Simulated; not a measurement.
## ZnO (P6_3mc): Zr_Zn, q = +2

Wanted: the geometry of Zr_Zn at charge +2 in ZnO (P6_3mc), and the states that it brings. We take a cell of 72 host atoms with 1 Zn taken out and 1 Zr put in.

Main program and level: unnamed code; plane-wave PAW DFT, r2SCAN; relaxation and single points of a defect supercell at fixed charge in a uniform background.

**1. Set-up**

The cell holds 72 atoms: 35 Zn, 36 O and 1 Zr. Cell: a = 9.705 Å, b = 9.705 Å, c = 10.424 Å, α = 90.0°, β = 90.0°, γ = 120.0°. It derives from ZnO (space group P6_3mc). Nearest the centre at fractional (0.444, 0.556, 0.500): Zr38 at 0.00 Å, O11 at 1.97 Å, O43 at 1.97 Å, O35 at 1.97 Å, O40 at 1.98 Å, Zn9 at 3.21 Å, Zn41 at 3.21 Å, Zn13 at 3.21 Å. The cell carries charge +2.

Coordinates:

```xyz
72
Lattice="9.7047 0.0000 0.0000 -4.8523 8.4045 0.0000 0.0000 0.0000 10.4244" Properties=species:S:1:pos:R:3 pbc="T T T"
Zn    1.6174    0.9338    2.6083
Zn    0.0000    1.8677    0.0022
O     1.6174    0.9338    4.5862
O     0.0000    1.8677    1.9801
Zn    1.6174    0.9338    7.8205
Zn    0.0000    1.8677    5.2144
O     1.6174    0.9338    9.7984
O     0.0000    1.8677    7.1923
Zn    0.0000    3.7353    2.6083
Zn   -1.6174    4.6692    0.0022
O     0.0000    3.7353    4.5862
O    -1.6174    4.6692    1.9801
Zn    0.0000    3.7353    7.8205
Zn   -1.6174    4.6692    5.2144
O     0.0000    3.7353    9.7984
O    -1.6174    4.6692    7.1923
Zn   -1.6174    6.5368    2.6083
Zn   -3.2349    7.4707    0.0022
O    -1.6174    6.5368    4.5862
O    -3.2349    7.4707    1.9801
Zn   -1.6174    6.5368    7.8205
Zn   -3.2349    7.4707    5.2144
O    -1.6174    6.5368    9.7984
O    -3.2349    7.4707    7.1923
Zn    4.8523    0.9338    2.6083
Zn    3.2349    1.8677    0.0022
O     4.8523    0.9338    4.5862
O     3.2349    1.8677    1.9801
Zn    4.8523    0.9338    7.8205
Zn    3.2349    1.8677    5.2144
O     4.8523    0.9338    9.7984
O     3.2349    1.8677    7.1923
Zn    3.2349    3.7353    2.6083
Zn    1.6174    4.6692    0.0022
O     3.2349    3.7353    4.5862
O     1.6174    4.6692    1.9801
Zn    3.2349    3.7353    7.8205
Zr    1.6174    4.6692    5.2144
O     3.2349    3.7353    9.7984
O     1.6174    4.6692    7.1923
Zn    1.6174    6.5368    2.6083
Zn    0.0000    7.4707    0.0022
O     1.6174    6.5368    4.5862
O     0.0000    7.4707    1.9801
Zn    1.6174    6.5368    7.8205
Zn    0.0000    7.4707    5.2144
O     1.6174    6.5368    9.7984
O     0.0000    7.4707    7.1923
Zn    8.0872    0.9338    2.6083
Zn    6.4698    1.8677    0.0022
O     8.0872    0.9338    4.5862
O     6.4698    1.8677    1.9801
Zn    8.0872    0.9338    7.8205
Zn    6.4698    1.8677    5.2144
O     8.0872    0.9338    9.7984
O     6.4698    1.8677    7.1923
Zn    6.4698    3.7353    2.6083
Zn    4.8523    4.6692    0.0022
O     6.4698    3.7353    4.5862
O     4.8523    4.6692    1.9801
Zn    6.4698    3.7353    7.8205
Zn    4.8523    4.6692    5.2144
O     6.4698    3.7353    9.7984
O     4.8523    4.6692    7.1923
Zn    4.8523    6.5368    2.6083
Zn    3.2349    7.4707    0.0022
O     4.8523    6.5368    4.5862
O     3.2349    7.4707    1.9801
Zn    4.8523    6.5368    7.8205
Zn    3.2349    7.4707    5.2144
O     4.8523    6.5368    9.7984
O     3.2349    7.4707    7.1923
```

Known beforehand: the electronic dielectric constant, (5.30, 5.30, 5.34), and the static one, (10.07, 10.07, 10.93), from a response run on this crystal (DFPT, PBEsol) at that run's own cell.

The cell's shortest repeat is 9.7 Å.

**2. Relaxation, r2SCAN**

Random displacements of about 0.05 Å break the site symmetry at the start, so that the relaxation can reach a distorted minimum if there is one. Forces are taken at one point at (¼, ¼, ¼). The cell holds 2 electrons fewer than the neutral one, with a uniform background that keeps it neutral on the whole.

qp2.relax/input.yaml reads:

```yaml
crystal:
  lattice:
    - [3.23489549, 0.0, 0.0]
    - [-1.61744775, 2.80150168, 0.0]
    - [0.0, 0.0, 5.2122085]
  atoms:
    - { symbol: Zn, position: [0.66666667, 0.33333333, 0.50041752] }
    - { symbol: Zn, position: [0.33333333, 0.66666667, 0.00041752] }
    - { symbol: O, position: [0.66666667, 0.33333333, 0.87989248] }
    - { symbol: O, position: [0.33333333, 0.66666667, 0.37989248] }
  supercell: [3, 3, 2]
  defects: [{ substitution: { at: 37, symbol: Zr } }]
total_charge: 2
basis:
  ecutwfc: 500
  xc_grid: 2
hamiltonian:
  xc: r2scan
  pseudopotentials: { kind: paw, paw: { folder: soft_1 } }
kpoints:
  mp_grid: { grid: [1, 1, 1], shift: [0.25, 0.25, 0.25] }
scf:
  occupations: { method: fixed }
  max_iter: 100
output:
  forces: true
  charged_corrections: { epsilon: [5.3, 5.3, 5.34], static_epsilon: [10.07, 10.07, 10.93] }
relax:
  f_tol: 0.02
  max_steps: 80
  random_displacement: { amplitude: 0.05, seed: 213 }
checkpoint:
  write: "../qp2.relax.run"
  compress: false
  write_wavefunctions: true
  write_every: 100000
```

On the command line:

```console
$ dft run input.yaml --threads 4 --pin off --max-ram 15073MiB --backend cpu --events-out ev --progress --plain --runs-dir out
```

Numbers of over 12 decimals in the logs are rounded to 6 here.

Output:

```text
[... repeated set-up lines and file paths are left out, and long positions are rounded to six places ...]
Engine: dft, aarch64-unknown-linux-gnu
Pseudopotentials: kind: paw
Pseudopotential: Zn, paw, valence charge 12, recommended cutoff 500 eV (meta_gga), soft_1/Zn.paw
Pseudopotential: O, paw, valence charge 6, recommended cutoff 500 eV (meta_gga), soft_1/O.paw
Pseudopotential: Zr, paw, valence charge 12, recommended cutoff 500 eV (meta_gga), soft_1/Zr.paw
Functional definition: r2SCAN
  parameter k0 = 0.174
  parameter k1 = 0.065
  parameter a1 = 4.9479
  exchange = r2scan_x(k0 = k0, k1 = k1, a1 = a1)
  correlation = r2scan_c
Crystal: 72 atoms, lattice volume = 850.248 Å³
Basis set: ecut = 500 eV, 21561 PW (Γ), exchange–correlation on 144×144×160 points (8 copies of the dense FFT grid, shifted against one another)
Bands: 395, of which v1, the nominal top of the filled ones, is band 323 counted from 1 (322 counted from 0)
Symmetry: 1 space group operations
k-points: 1
Non-local potential: Zn, projectors of the file, l = 0: 2, l = 1: 2, l = 2: 3, l = 3: 1
Non-local potential: O, projectors of the file, l = 0: 2, l = 1: 2, l = 2: 1
Non-local potential: Zr, projectors of the file, l = 0: 3, l = 1: 2, l = 2: 2, l = 3: 1
PAW form: soft (Blöchl's): semilocal exchange-correlation on the pseudo side does not see the compensation charge
PAW frozen core: Zn, regenerated for the run's functional (the file was generated under x = pbe(κ = 0.804, μ = 0.219515), c = pbe(β = 0.066725))
PAW frozen core: O, regenerated for the run's functional (the file was generated under x = pbe(κ = 0.804, μ = 0.219515), c = pbe(β = 0.066725))
PAW frozen core: Zr, regenerated for the run's functional (the file was generated under x = pbe(κ = 0.804, μ = 0.219515), c = pbe(β = 0.066725))
PAW one-centre angular grid: Zn, 590 points (default); XC on 160 Gauss nodes
PAW one-centre angular grid: O, 302 points (default); XC on 160 Gauss nodes
PAW one-centre angular grid: Zr, 590 points (default); XC on 160 Gauss nodes
Initial density: superposition of atomic densities (chi_scale 0.1, normalization cell, long waves kept (reshape's long-wave potential 0.14 eV rms))
Initial wavefunctions: pseudopotential atomic-orbital guess
Functional: x = r2scan, c = r2scan; τ floored in thin density (d = 2e-4 eV/Å³)
SCF iter   1: F=—  HF=-141130.355344 eV  |F-HF|=—  |Δ(HF+E_count)|=         —  Δρ=1.35e-1  dr2=8.28e1  dr2_τ=1.75e0  ethr=3.10e-3  ⟨swp⟩=4.0  Hψ=1437  notcnv=0  defer=67
preconditioner: auto → Resta (q_TF=auto, 2.606 Å⁻¹)  ε∞=5.7  [insulator: Δε(μ)=3.157 eV  Ē_g=14.877 eV  n_scr=242 (ndim 8)  ℏωp=32.3 eV  f_vac=0.000  ε∞_Penn≈5.7]
SCF iter   2: F=—  HF=-141107.668984 eV  |F-HF|=—  |Δ(HF+E_count)|=    2.27e1  Δρ=3.26e-2  dr2=7.94e0  dr2_τ=3.50e-1  ethr=3.10e-3  ⟨swp⟩=3.0  Hψ=724  notcnv=0  defer=68
SCF iter   3: F=—  HF=-141106.523208 eV  |F-HF|=—  |Δ(HF+E_count)|=    1.15e0  Δρ=2.23e-2  dr2=3.55e0  dr2_τ=7.42e-2  ethr=1.23e-3  ⟨swp⟩=2.0  Hψ=714  notcnv=0  defer=67
SCF iter   4: F=—  HF=-141106.543094 eV  |F-HF|=—  |Δ(HF+E_count)|=   1.99e-2  Δρ=9.33e-3  dr2=3.51e-1  dr2_τ=1.30e-2  ethr=5.49e-4  ⟨swp⟩=2.0  Hψ=615  notcnv=0  defer=69
SCF iter   5: F=—  HF=-141106.816028 eV  |F-HF|=—  |Δ(HF+E_count)|=   2.73e-1  Δρ=3.69e-3  dr2=1.05e-1  dr2_τ=5.47e-3  ethr=5.43e-5  ⟨swp⟩=2.0  Hψ=716  notcnv=0  defer=70
SCF iter   6: F=—  HF=-141106.788842 eV  |F-HF|=—  |Δ(HF+E_count)|=   2.72e-2  Δρ=1.73e-3  dr2=1.34e-2  dr2_τ=1.88e-4  ethr=1.63e-5  ⟨swp⟩=2.0  Hψ=650  notcnv=0  defer=70
SCF iter   7: F=—  HF=-141106.791357 eV  |F-HF|=—  |Δ(HF+E_count)|=   2.51e-3  Δρ=4.52e-4  dr2=1.10e-3  dr2_τ=7.25e-5  ethr=2.07e-6  ⟨swp⟩=2.0  Hψ=605  notcnv=0  defer=70
SCF iter   8: F=—  HF=-141106.792070 eV  |F-HF|=—  |Δ(HF+E_count)|=   7.12e-4  Δρ=2.94e-4  dr2=3.72e-4  dr2_τ=1.42e-5  ethr=1.71e-7  ⟨swp⟩=2.0  Hψ=644  notcnv=0  defer=67
SCF iter   9: F=—  HF=-141106.791887 eV  |F-HF|=—  |Δ(HF+E_count)|=   1.83e-4  Δρ=6.25e-5  dr2=2.62e-5  dr2_τ=1.30e-6  ethr=5.76e-8  ⟨swp⟩=2.0  Hψ=612  notcnv=0  defer=67
SCF iter  10: F=—  HF=-141106.791890 eV  |F-HF|=—  |Δ(HF+E_count)|=   3.49e-6  Δρ=4.09e-5  dr2=1.04e-5  dr2_τ=1.20e-6  ethr=1.55e-9  ⟨swp⟩=4.0  Hψ=1361  notcnv=0
SCF iter  11: F=-141106.791888 eV  HF=-141106.791889 eV  |F-HF|=1.38e-6  |Δ(HF+E_count)|=   1.41e-6  Δρ=1.96e-5  dr2=1.74e-6  dr2_τ=1.29e-7  ethr=1.55e-9  ⟨swp⟩=4.0  Hψ=1052  notcnv=0
SCF 1 converged in 11 iterations: F = -141106.791888 eV  dr2 = 1.74e-6
  greatest PAW one-centre occupation: 1.005 electrons in one spin orbital (limit 2), on the Zr atom at site 37 (counted from 0), in its partial waves of l = 0
relax step   1: F+E_penalty+E_count = -141106.79188761 eV  Δ(F+E_penalty+E_count) = +0.000e0 eV  max|allowed force component| = 1.802e0 eV/Å  Δτ_max = 0.0000 Å  (11 SCF iters, dr2 threshold 1.00e-5 eV, accepted)
[... the SCF cycles and remarks between the steps are left out from here to the last step ...]
relax step   2: F+E_penalty+E_count = -141108.03530099 eV  Δ(F+E_penalty+E_count) = -1.243e0 eV  max|allowed force component| = 9.849e-1 eV/Å  Δτ_max = 0.0703 Å  (7 SCF iters, dr2 threshold 1.00e-4 eV, accepted)
relax step   3: F+E_penalty+E_count = -141108.67578483 eV  Δ(F+E_penalty+E_count) = -6.405e-1 eV  max|allowed force component| = 4.111e-1 eV/Å  Δτ_max = 0.1004 Å  (7 SCF iters, dr2 threshold 6.06e-5 eV, accepted)
relax step   4: F+E_penalty+E_count = -141108.69216888 eV  Δ(F+E_penalty+E_count) = -1.638e-2 eV  max|allowed force component| = 3.570e-1 eV/Å  Δτ_max = 0.0471 Å  (5 SCF iters, dr2 threshold 2.95e-5 eV, accepted)
relax step   5: F+E_penalty+E_count = -141108.70408855 eV  Δ(F+E_penalty+E_count) = -1.192e-2 eV  max|allowed force component| = 6.601e-2 eV/Å  Δτ_max = 0.0332 Å  (5 SCF iters, dr2 threshold 2.22e-5 eV, accepted)
SCF iter   1: F=—  HF=-141108.702611 eV  |F-HF|=—  |Δ(HF+E_count)|=         —  Δρ=6.23e-4  dr2=1.57e-3  dr2_τ=9.01e-3  ethr=2.56e-6  ⟨swp⟩=5.0  Hψ=892  notcnv=0  defer=70
SCF iter   2: F=—  HF=-141108.704016 eV  |F-HF|=—  |Δ(HF+E_count)|=   1.40e-3  Δρ=3.29e-4  dr2=3.72e-4  dr2_τ=1.25e-5  ethr=2.43e-7  ⟨swp⟩=2.0  Hψ=756  notcnv=0  defer=70
SCF iter   3: F=—  HF=-141108.704004 eV  |F-HF|=—  |Δ(HF+E_count)|=   1.17e-5  Δρ=7.60e-5  dr2=3.20e-5  dr2_τ=4.36e-6  ethr=5.76e-8  ⟨swp⟩=2.0  Hψ=621  notcnv=0  defer=64
SCF iter   4: F=—  HF=-141108.704719 eV  |F-HF|=—  |Δ(HF+E_count)|=   7.15e-4  Δρ=2.69e-5  dr2=4.11e-6  dr2_τ=5.75e-7  ethr=4.95e-9  ⟨swp⟩=2.0  Hψ=653  notcnv=0  defer=64
SCF iter   5: F=—  HF=-141108.704719 eV  |F-HF|=—  |Δ(HF+E_count)|=   5.66e-7  Δρ=9.96e-6  dr2=7.62e-7  dr2_τ=2.63e-8  ethr=6.35e-10  ⟨swp⟩=2.0  Hψ=650  notcnv=0  defer=64
SCF iter   6: F=—  HF=-141108.704719 eV  |F-HF|=—  |Δ(HF+E_count)|=   2.87e-7  Δρ=6.93e-6  dr2=2.92e-7  dr2_τ=1.42e-8  ethr=1.18e-10  ⟨swp⟩=2.0  Hψ=653  notcnv=0  defer=64
SCF iter   7: F=-141108.704719 eV  HF=-141108.704719 eV  |F-HF|=2.91e-10  |Δ(HF+E_count)|=   9.56e-8  Δρ=1.41e-6  dr2=1.36e-8  dr2_τ=5.24e-10  ethr=1.55e-11  ⟨swp⟩=2.0  Hψ=1366  notcnv=0
SCF 6 converged in 7 iterations: F = -141108.704719 eV  dr2 = 1.36e-8
relax step   6: F+E_penalty+E_count = -141108.70471930 eV  Δ(F+E_penalty+E_count) = -6.308e-4 eV  max|allowed force component| = 1.200e-2 eV/Å  Δτ_max = 0.0061 Å  (7 SCF iters, accepted)
NSCF: frozen V_eff on 1 k-points
the band table was solved once a step of the walk had ended and its energy, with any forces and stress, was formed, with the checks that follow a solve (1532 applications of the Hamiltonian). They found nothing against the state; [...]
iter 1 solved again at ethr=2.10e-12 eV; its pass at ethr=3.10e-3 eV (dr2=1.36e-8 eV) is discarded
SCF iter   1: F=—  HF=-141108.704719 eV  |F-HF|=—  |Δ(HF+E_count)|=         —  Δρ=1.41e-6  dr2=1.36e-8  dr2_τ=5.24e-10  ethr=2.10e-12  ⟨swp⟩=2.0  Hψ=1399  notcnv=0
SCF iter   2: F=-141108.704719 eV  HF=-141108.704719 eV  |F-HF|=4.37e-10  |Δ(HF+E_count)|=   2.47e-9  Δρ=8.18e-7  dr2=6.07e-9  dr2_τ=1.54e-10  ethr=2.10e-12  ⟨swp⟩=2.0  Hψ=722  notcnv=0
SCF 7 converged in 2 iterations: F = -141108.704719 eV  dr2 = 6.07e-9
NSCF: frozen V_eff on 1 k-points
the band table was solved once a step of the walk had ended and its energy, with any forces and stress, was formed, with the checks that follow a solve (1119 applications of the Hamiltonian). They found nothing against the state; [...]
SCF converged after 2 iterations
Free energy (F): -141108.704719 eV
Harris-Foulkes:  -141108.704719 eV  (|F-HF|=4.37e-10)
Internal energy: -141108.704719 eV  (E = F + TS)
E sigma→0 (E₀):  -141108.704719 eV
Fermi energy:    7.004032 eV
--- Per-component energies (eV) ---
  E_band       = 778.245864
  E_kinetic    = 11491.630727
  E_local      = -78743.157672  (includes V_loc(G=0)·N_el)
  E_nonlocal   = 31039.433529
  E_hartree    = 29690.785359
  E_xc         = -5110.400945
  E_vxc        = -5617.361819  (∫ρ·V_xc dr)
  E_paw        = -76058.447205  (= ΣΔE_a)
  E_vpaw       = -17105.188558  (= ΣTr[D̂ρ^β])
  E_aug_tail   = 0.011615  (compensation charges beyond the density's cutoff)
  E_vtau       = 331.308395  (kinetic-family band-sum trace: ∫τ·v_τ [+ j·A + Jᵃ·Aᵃ] dr)
  E_ewald      = -53410.853913
  E_core_change = -7.706213  (= ΣΔE_core)
  E_smearing   = -0.000000  (= −TS)
  E_closure    = 0.000000  (closes the sum)
  E_deformation_potential = 28.916917  (in the stress; not in F)
  Σ components = -141108.704719   (vs F -141108.704719, Δ=0.00e0)
--- Forces (eV/Å), atoms counted from 1 ---
  atom   1  Zn     0.00145544    -0.00119489     0.00199922
  atom   2  Zn    -0.00103667    -0.00063192    -0.00027882
  [... 6 atoms left out ...]
  atom   9  Zn     0.00095196     0.00114193    -0.00031338
  [... 1 atom left out ...]
  atom  11  O     -0.00400965     0.01199744     0.00093511
  [... 1 atom left out ...]
  atom  13  Zn     0.00111344    -0.00072135     0.00322334
  [... 19 atoms left out ...]
  atom  33  Zn     0.00182672    -0.00109279    -0.00168050
  [... 1 atom left out ...]
  atom  35  O      0.00312632     0.00809623     0.00615762
  [... 2 atoms left out ...]
  atom  38  Zr     0.00230666    -0.01057675    -0.00873805
  [... 1 atom left out ...]
  atom  40  O      0.00100399     0.00477223     0.00276794
  atom  41  Zn     0.00047620     0.00177830    -0.00363700
  [... 1 atom left out ...]
  atom  43  O     -0.00481945    -0.00176062     0.00645147
  [... 1 atom left out ...]
  atom  45  Zn     0.00023503     0.00122150     0.00563434
  [... 27 atoms left out ...]
  max |Σ_I F_I| component: 1.81e-2 eV/Å
--- Charged-cell corrections in eV (Makov–Payne, q = +2.000 e, ε = [10.070, 10.070, 10.930]) ---
  F (periodic)     = -141108.704719  (uncorrected; the corrections below are reported, never added to it)
  E_corr1          = +0.837245  (monopole, q²α_M/2ε̄L, of the cell on which ε is isotropic)
  F Makov-Payne    = -141107.867474  (F + E_corr1; no measured alignment; for a localised charge, not one spread in a band: unchecked)
  no potential alignment in this run, which stands beside a crystal: run the host's input off dft write-host-input, and read the two finished runs by dft place-levels (neither reads a slab, a wire or a sheet, whose cell leaves a vacuum)
--- Band table (eV) ---
  k-point 0: bands = ["-42.9681", "-20.6858", "-20.6851", "-20.6297", [... 387 left out ...] "17.2692", "17.5154", "17.6915", "17.8181"]
--- Relaxed structure (6 steps of the walk, 6 accepted, 0 SCFs on fresh bases) ---
  F+E_penalty+E_count = -141108.70471930 eV   max|allowed force component| = 1.200e-2 eV/Å
  atoms:
    - { symbol: Zn, position: [0.221524, 0.109679, 0.248747] }
    - { symbol: Zn, position: [0.109640, 0.219813, -0.000561] }
    [... 6 atoms left out ...]
    - { symbol: Zn, position: [0.214673, 0.440695, 0.239739] }
    [... 1 atom left out ...]
    - { symbol: O, position: [0.219273, 0.443635, 0.439412] }
    [... 1 atom left out ...]
    - { symbol: Zn, position: [0.214321, 0.440385, 0.758058] }
    [... 19 atoms left out ...]
    - { symbol: Zn, position: [0.559565, 0.440409, 0.239519] }
    [... 1 atom left out ...]
    - { symbol: O, position: [0.557204, 0.442678, 0.439278] }
    [... 2 atoms left out ...]
    - { symbol: Zr, position: [0.444722, 0.555648, 0.495195] }
    [... 1 atom left out ...]
    - { symbol: O, position: [0.444499, 0.555427, 0.686337] }
    - { symbol: Zn, position: [0.559312, 0.785415, 0.239719] }
    [... 1 atom left out ...]
    - { symbol: O, position: [0.556416, 0.781070, 0.439289] }
    [... 1 atom left out ...]
    - { symbol: Zn, position: [0.559575, 0.785587, 0.758103] }
    [... 27 atoms left out ...]
```

Elapsed: 3.9 min, on 4 threads of Arm Neoverse V1, shared host; peak memory 3 GiB.

Relaxation path:

| step | energy less that of the first step (eV) | largest force component (eV/Å) |
| --- | --- | --- |
| 1 | 0.0000 | 1.8023 |
| 2 | -1.2434 | 0.9849 |
| 3 | -1.8839 | 0.4111 |
| 4 | -1.9003 | 0.3570 |
| 5 | -1.9122 | 0.0660 |
| 6 | -1.9128 | 0.0120 |

The atoms that moved most (Å, from the sites as typed, ahead of the random displacement, the mean shift of all atoms taken out):

| atom | dx | dy | dz | length |
| --- | --- | --- | --- | --- |
| O36 | 0.004 | -0.002 | 0.139 | 0.139 |
| Zn33 | 0.060 | -0.035 | -0.108 | 0.129 |
| Zn41 | 0.001 | 0.063 | -0.106 | 0.124 |
| Zn9 | -0.053 | -0.033 | -0.106 | 0.123 |
| Zn37 | 0.064 | -0.037 | 0.087 | 0.114 |
| Zn13 | -0.055 | -0.035 | 0.085 | 0.107 |
| Zn45 | 0.003 | 0.064 | 0.085 | 0.107 |
| Zn46 | -0.065 | 0.063 | 0.019 | 0.092 |

The largest force component ends at 0.0120 eV/Å, within the tolerance of 0.02 eV/Å. The energy fell by 1.91 eV, counted from the randomly displaced start.

Neighbours of Zr38 at the end:

| atom | distance (Å) |
| --- | --- |
| O11 | 1.982 |
| O43 | 1.982 |
| O35 | 1.982 |
| O40 | 1.993 |
| O36 | 3.046 |
| Zn41 | 3.290 |
| Zn9 | 3.291 |
| Zn33 | 3.293 |
| Zn62 | 3.316 |
| Zn30 | 3.317 |
| Zn70 | 3.321 |
| Zn6 | 3.323 |
| Zn46 | 3.325 |
| Zn14 | 3.325 |

[end of part 1 of 2]

[Logs are printed without paths, hosts, clocks, repeated set-up lines and the standing remarks that a program may print on its own settings, such as how far it seeks lower states.]

[Hosts, paths, dates, database ids (printed as entryN), source tags and the programs' standing remarks are cut or masked in the printed files.]

[A defect's name tells the site on which it was built; relaxed atoms can leave that site.]

[For some hosts the program warned that the k-mesh of the response run may be too coarse for force constants and the static dielectric constant; such warnings are not shown here.]
